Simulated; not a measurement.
# H_i (antibonding, by C) (−1) in a 54-atom cell of SiC (F-43m), part 2 of 2

Wanted: the geometry of H_i (antibonding, by C) at charge −1 in SiC (F-43m), and the states that it brings. We take a cell of 54 host atoms with 1 H put in.

Plane-wave PAW DFT, r2SCAN; relaxation and single points of a defect supercell at fixed charge in a uniform background.

So far: Set-up; Relaxation, r2SCAN.

## 3. Single point

Level of this step: plane-wave PAW DFT, r2SCAN; single point of a charged defect supercell on the structure relaxed with r2SCAN; PAW set soft_1.

This run also reports how far each state near the gap is spread.

Input file qm1.point/input.yaml:

```yaml
crystal:
  checkpoint: "../qm1.relax.run"
  host: checkpoint
total_charge: -1
basis:
  ecutwfc: 500
  xc_grid: 2
hamiltonian:
  xc: r2scan
  pseudopotentials: { kind: paw, paw: { folder: soft_1 } }
kpoints:
  mp_grid: { grid: [2, 2, 2], shift: [0.5, 0.5, 0.5] }
scf:
  occupations: { method: fixed }
  max_iter: 60
output:
  forces: true
  eigenvalues: true
  charged_corrections:
    epsilon: 7.06
    static_epsilon: 10.43
    defect_position: [0.465221, 0.465221, 0.271005]
  eigenstates: { localisation: true }
  populations: true
  band_densities: [{ bands: [v1, v1] }, { bands: [c1, c1] }]
  write_density: true
  write_potential: true
  volumetric_format: npy
checkpoint:
  read: "../qm1.relax.run"
  write: "../qm1.point.run"
  compress: false
  write_wavefunctions: false
  write_every: 100000
```

Run with:

```
> dft run input.yaml --threads 4 --pin off --max-ram 7536MiB --backend cpu --events-out ev --progress --plain --runs-dir out
```

Numbers of over 12 decimals in the logs are rounded to 6 here.

What it wrote:

```text
[...]
crystal.checkpoint: the structure is that of <dir>, a `relax` run, at its step 14: its result, under r2scan at a charge of -1 e; 55 atoms read, 0 with a starting moment; crystal.structure_sha256 for this input is
[...]
Crystal: 55 atoms, lattice volume = 609.897 Å³
Basis set: ecut = 500 eV, 15473 PW (Γ), exchange–correlation on 144×144×144 points (8 copies of the dense FFT grid, shifted against one another)
Bands: 164, of which v1, the nominal top of the filled ones, is band 109 counted from 1 (108 counted from 0)
Symmetry: 1 space group operations
[...]
k-points: 4 of 8 (time reversal used)
[...]
SCF iter   1: F=—  HF=-24065.570842 eV  |F-HF|=—  |Δ(HF+E_count)|=         —  Δρ=1.79e-6  dr2=1.51e-8  dr2_τ=2.85e-10  ethr=2.19e-11  ⟨swp⟩=3.0  Hψ=1531  notcnv=0
[...]
SCF iter   2: F=-24065.570842 eV  HF=-24065.570842 eV  |F-HF|=3.58e-9  |Δ(HF+E_count)|=   5.92e-9  Δρ=1.13e-6  dr2=6.27e-9  dr2_τ=1.13e-10  ethr=6.93e-12  ⟨swp⟩=7.0  Hψ=3195  notcnv=0
SCF 1 converged in 2 iterations: F = -24065.570842 eV  dr2 = 6.27e-9
[...]
SCF converged after 2 iterations
Free energy (F): -24065.570842 eV
[...]
Internal energy: -24065.570842 eV  (E = F + TS)
E sigma→0 (E₀):  -24065.570842 eV
Fermi energy:    10.715708 eV
[...]
--- Forces (eV/Å), atoms counted from 1 ---
  atom   1  Si    -0.00026755    -0.00012657    -0.00335089
  atom   2  C     -0.00283311    -0.00284288     0.00079619
  [... 23 atoms left out ...]
  atom  26  C      0.00139387     0.00083320     0.00195904
  atom  27  Si     0.00075736     0.00090533    -0.00422095
  atom  28  C     -0.00111946    -0.00041752     0.00085103
  [... 2 atoms left out ...]
  atom  31  Si     0.00018748    -0.00004008     0.00041439
  atom  32  C     -0.00596695    -0.00218139    -0.00325646
  atom  33  Si    -0.00208122     0.00177644     0.00595939
  [... 10 atoms left out ...]
  atom  44  C     -0.00147103    -0.00561404    -0.00334212
  atom  45  Si     0.00191617    -0.00218170     0.00509938
  [... 3 atoms left out ...]
  atom  49  Si     0.00136162     0.00120188    -0.00398729
  [... 5 atoms left out ...]
  atom  55  H      0.00111442     0.00104388     0.00348243
  max |Σ_I F_I| component: 9.80e-3 eV/Å
--- Charged-cell corrections in eV (Makov–Payne, q = -1.000 e, ε = 7.060 of the electrons, 10.430 with the ions) ---
[...]
E_corr1          = +0.347327  (monopole, q²α_M/2εL)
  F Makov-Payne    = n/a  (the rows are of the electrons' constant alone; dft place-levels tells what screens the charge)
[...]
--- Band table (eV) ---
[...]
[... further k-points left out ...]
--- Löwdin populations: 55 sites ---
  site symbol       q [e]
     0     Si      3.0281
     1      C      4.9290
  [... 23 atoms left out ...]
    25      C      4.9389
    26     Si      3.0328
    27      C      4.8366
  [... 2 atoms left out ...]
    30     Si      3.0312
    31      C      4.9279
    32     Si      3.0132
  [... 10 atoms left out ...]
    43      C      4.9279
    44     Si      3.0132
  [... 3 atoms left out ...]
    48     Si      3.0441
  [... 5 atoms left out ...]
    54      H      0.8455
  spilling = 0.010820 (of n_electrons = 218.000000)
--- Band densities, each state counted as filled ---
  window                                       electrons  max residual (eV)  cut levels
  bands: [v1, v1]                               2.000000             2.0e-9           0
  bands: [c1, c1]                               2.000000             1.5e-5           0
```

Run time: 11 s. Hardware: 4 threads of Intel Xeon Platinum 8559C (Emerald Rapids), shared host; peak memory 2.7 GiB.

States next to the filling edge at the first k-point, on the run's own zero (eigenstates.tsv). The participation number counts the atoms that a state is spread over, of 55; bands count from 0.

| spin | band | energy (eV) | occupation | participation | largest share on | share |
| --- | --- | --- | --- | --- | --- | --- |
| both | 103 | 7.510 | 2.00 | 39.7 | C6 | 0.04 |
| both | 104 | 7.618 | 2.00 | 41.9 | C10 | 0.03 |
| both | 105 | 7.667 | 2.00 | 43.2 | C14 | 0.03 |
| both | 106 | 8.133 | 2.00 | 37.9 | C6 | 0.04 |
| both | 107 | 8.192 | 2.00 | 40.7 | C6 | 0.03 |
| both | 108 | 10.716 | 2.00 | 31.6 | H55 | 0.10 |
| both | 109 | 10.954 | 0.00 | 47.0 | Si45 | 0.05 |
| both | 110 | 11.038 | 0.00 | 49.7 | Si3 | 0.03 |
| both | 111 | 11.529 | 0.00 | 45.6 | Si29 | 0.04 |
| both | 112 | 11.679 | 0.00 | 48.2 | Si33 | 0.04 |
| both | 113 | 11.742 | 0.00 | 49.7 | Si33 | 0.03 |

Under r2SCAN at the first k-point of a 2×2×2 shifted mesh, the highest filled state is spread over 32 of 55 atoms, and the lowest empty one, 0.24 eV above it, is spread over 47 of 55 atoms.

Valence electrons by atom (Löwdin), nearest atoms first, with the excess over far atoms of the same element, which can also hold differences between inequivalent host sites (the log counts sites from 0):

| atom | distance from the centre (Å) | electrons | excess |
| --- | --- | --- | --- |
| H55 | 0.90 | 0.846 | - |
| C28 | 1.13 | 4.837 | -0.093 |
| Si27 | 1.92 | 3.033 | 0.005 |
| Si33 | 2.03 | 3.013 | -0.015 |
| Si45 | 2.04 | 3.013 | -0.015 |
| C32 | 2.35 | 4.928 | -0.002 |
| C44 | 2.36 | 4.928 | -0.002 |
| C26 | 2.36 | 4.939 | 0.009 |

Smooth density of the highest filled band in the ac plane at fractional y = 0.465, through the centre, with atoms of C and H within 0.45 Å of it.

Ten steps, logarithmic in the rise over the least value, from '0' (0.01 × 1e-2 Å⁻³) to '9' (3.23 × 1e-2 Å⁻³), each cell a mean:
```
532234555431124566542344566
541013455532013466542013566
642002345432112355542002456
553001123432101234442101245
554210002443100012454200024
455532102555421111355421102
455654333565543333345543333
555555554455544555444444555
543334565433234566543234566
542013455542013566542013466
542002345543102355542001345
442002234555311234542000123
454201113677520013554200002
455531112689731211466532223
555654333689855654356654454
544555554578779887545665666
642345666555479998752345677
652024556543237999863024567
542002345432014678763102456
442000123442001355543000134
453200003565300112444310002
455421102566531112467642102
455543332455543343457764333
444444554334444555445655554
```
Columns run along a (9.5 Å), rows up along c (9.5 Å). Atoms in or near the plane, at fractional coordinates: C at (0.08, 0.08), C at (0.08, 0.41), C at (0.08, 0.75), C at (0.42, 0.08), C at (0.42, 0.42), C at (0.42, 0.75), C at (0.75, 0.08), C at (0.75, 0.42), C at (0.75, 0.75), H at (0.50, 0.32).

Smooth density of the lowest empty band in the ac plane at fractional y = 0.465, through the centre, with atoms of C and H within 0.45 Å of it.

Ten steps, logarithmic in the rise over the least value, from '0' (0.02 × 1e-2 Å⁻³) to '9' (3.51 × 1e-2 Å⁻³), each cell a mean:
```
543234565543224677642234566
653102455553212467653113466
653200124544321245554211245
553110001343321113333210035
663000002454322223332000014
665322113566532333554211123
465544323566544444455443444
445555544456555665434444555
543334555444335676532234566
653112345543213567653112466
553222223554322356653211245
442123322455322234543211123
443013323576421223543101113
565322323689733333565322334
676543333699856664466644555
566554455689879987545655666
654334556667669998753344567
653102355665426898864212456
654200024554422567764210135
543210013443321134432221013
553100013554112223443111113
554321113565323334566432223
554443322454334554456654444
543345554444345666533455555
```
Columns run along a (9.5 Å), rows up along c (9.5 Å). Atoms in or near the plane, at fractional coordinates: C at (0.08, 0.08), C at (0.08, 0.41), C at (0.08, 0.75), C at (0.42, 0.08), C at (0.42, 0.42), C at (0.42, 0.75), C at (0.75, 0.08), C at (0.75, 0.42), C at (0.75, 0.75), H at (0.50, 0.32).

Electrostatic potential energy in the ac plane at fractional y = 0.465, through the centre, with atoms of C and H within 0.45 Å of it. With pseudopotentials it is smooth inside the atoms' cores, unlike the true potential.

Ten even steps from '0' (-28 eV) to '9' (12 eV), each cell a mean:
```
898899877898899877899899877
899999887899999987899999987
899999998899999998899999998
899999999899999999899999999
667999998667999998667999998
401699998401699998401699998
610289999610289999610389999
863488888863489888874489888
898899877898899877899899877
899999987889999987899999987
899999998899999998899999998
899999999899999999899999999
667999998667999999768999998
401699998302699998402799998
610289999610278999710389999
863488888863334788874588888
898899877898864688899899877
899999887899998888899999987
899999998899999998899999998
899999999899999999999999999
667999998667999999768999998
401699998401699998402699998
610389999610289999710389999
874488888863489888874589888
```
Columns run along a (9.5 Å; values clipped at the 3rd and 97th percentile), rows up along c (9.5 Å). Atoms in or near the plane, at fractional coordinates: C at (0.08, 0.08), C at (0.08, 0.41), C at (0.08, 0.75), C at (0.42, 0.08), C at (0.42, 0.42), C at (0.42, 0.75), C at (0.75, 0.08), C at (0.75, 0.42), C at (0.75, 0.75), H at (0.50, 0.32).

From the caveats of place-levels on the r2SCAN run of this state at a 2×2×2 shifted mesh, each cut to its opening words:

- charge −1: it parts from the run at its places by a charge that spreads by about 2.8 Å along one vector (1.3 Å or more is wide), by its potential at epsilon 7.06, taken [...]

## 4. Summary of results

```json
{"charge": "−1", "total moment": "none, the run has no spin polarisation", "energy over the lowest state of this charge, uncorrected": "0.18 eV", "energy gained in the first finished relaxation of this state as set up": "2.05 eV, from the start as set up", "largest displacement from the places given at the start": "0.90 Å", "neighbours of H55": "C 1.18, Si 1.76, Si 1.76, C 2.42, C 2.42, C 2.61, C 2.61, Si 2.62 Å", "highest filled state at the first k-point": "spread over 32 of 55 atoms", "lowest empty state at the first k-point": "0.24 eV above it, spread over 47 of 55 atoms"}
```

What this shows: At charge −1 the cell relaxes by 2.05 eV from its start (a figure that depends in part on that start) in its first finished relaxation; after the last one (r2SCAN) atoms stand up to 0.90 Å from the places given at the start; at the first k-point the highest filled state is spread over 32 of 55 atoms and the lowest empty one lies 0.24 eV above it. place-levels (r2SCAN) holds charge −1 at 2 μB (lowest) and 0 μB (0.15 eV over the lowest), and puts (0/−1) at 1.82 eV (with band filling) above the valence top, with a gap of 1.76 eV. Another run of this charge, with another spin or start, lies 0.18 eV lower under r2SCAN at a 2×2×2 shifted mesh, a margin that sampling or further relaxation can turn. The energy fell by 2.054 eV from the randomly displaced start; against the sites as typed, H55 ends farthest off, by 0.90 Å, once the mean shift is taken out. H55 ends 0.90 Å from where it was put, so the defect's name tells the start alone. Limits: r2SCAN makes the gap too small and tends to spread out bound carriers.

[Logs are printed without paths, hosts, clocks, repeated set-up lines and the standing remarks that a program may print on its own settings, such as how far it seeks lower states.]

[Hosts, paths, dates, database ids (printed as entryN), source tags and the programs' standing remarks are cut or masked in the printed files.]

[A defect's name tells the site on which it was built; relaxed atoms can leave that site.]

[For some hosts the program warned that the k-mesh of the response run may be too coarse for force constants and the static dielectric constant; such warnings are not shown here.]
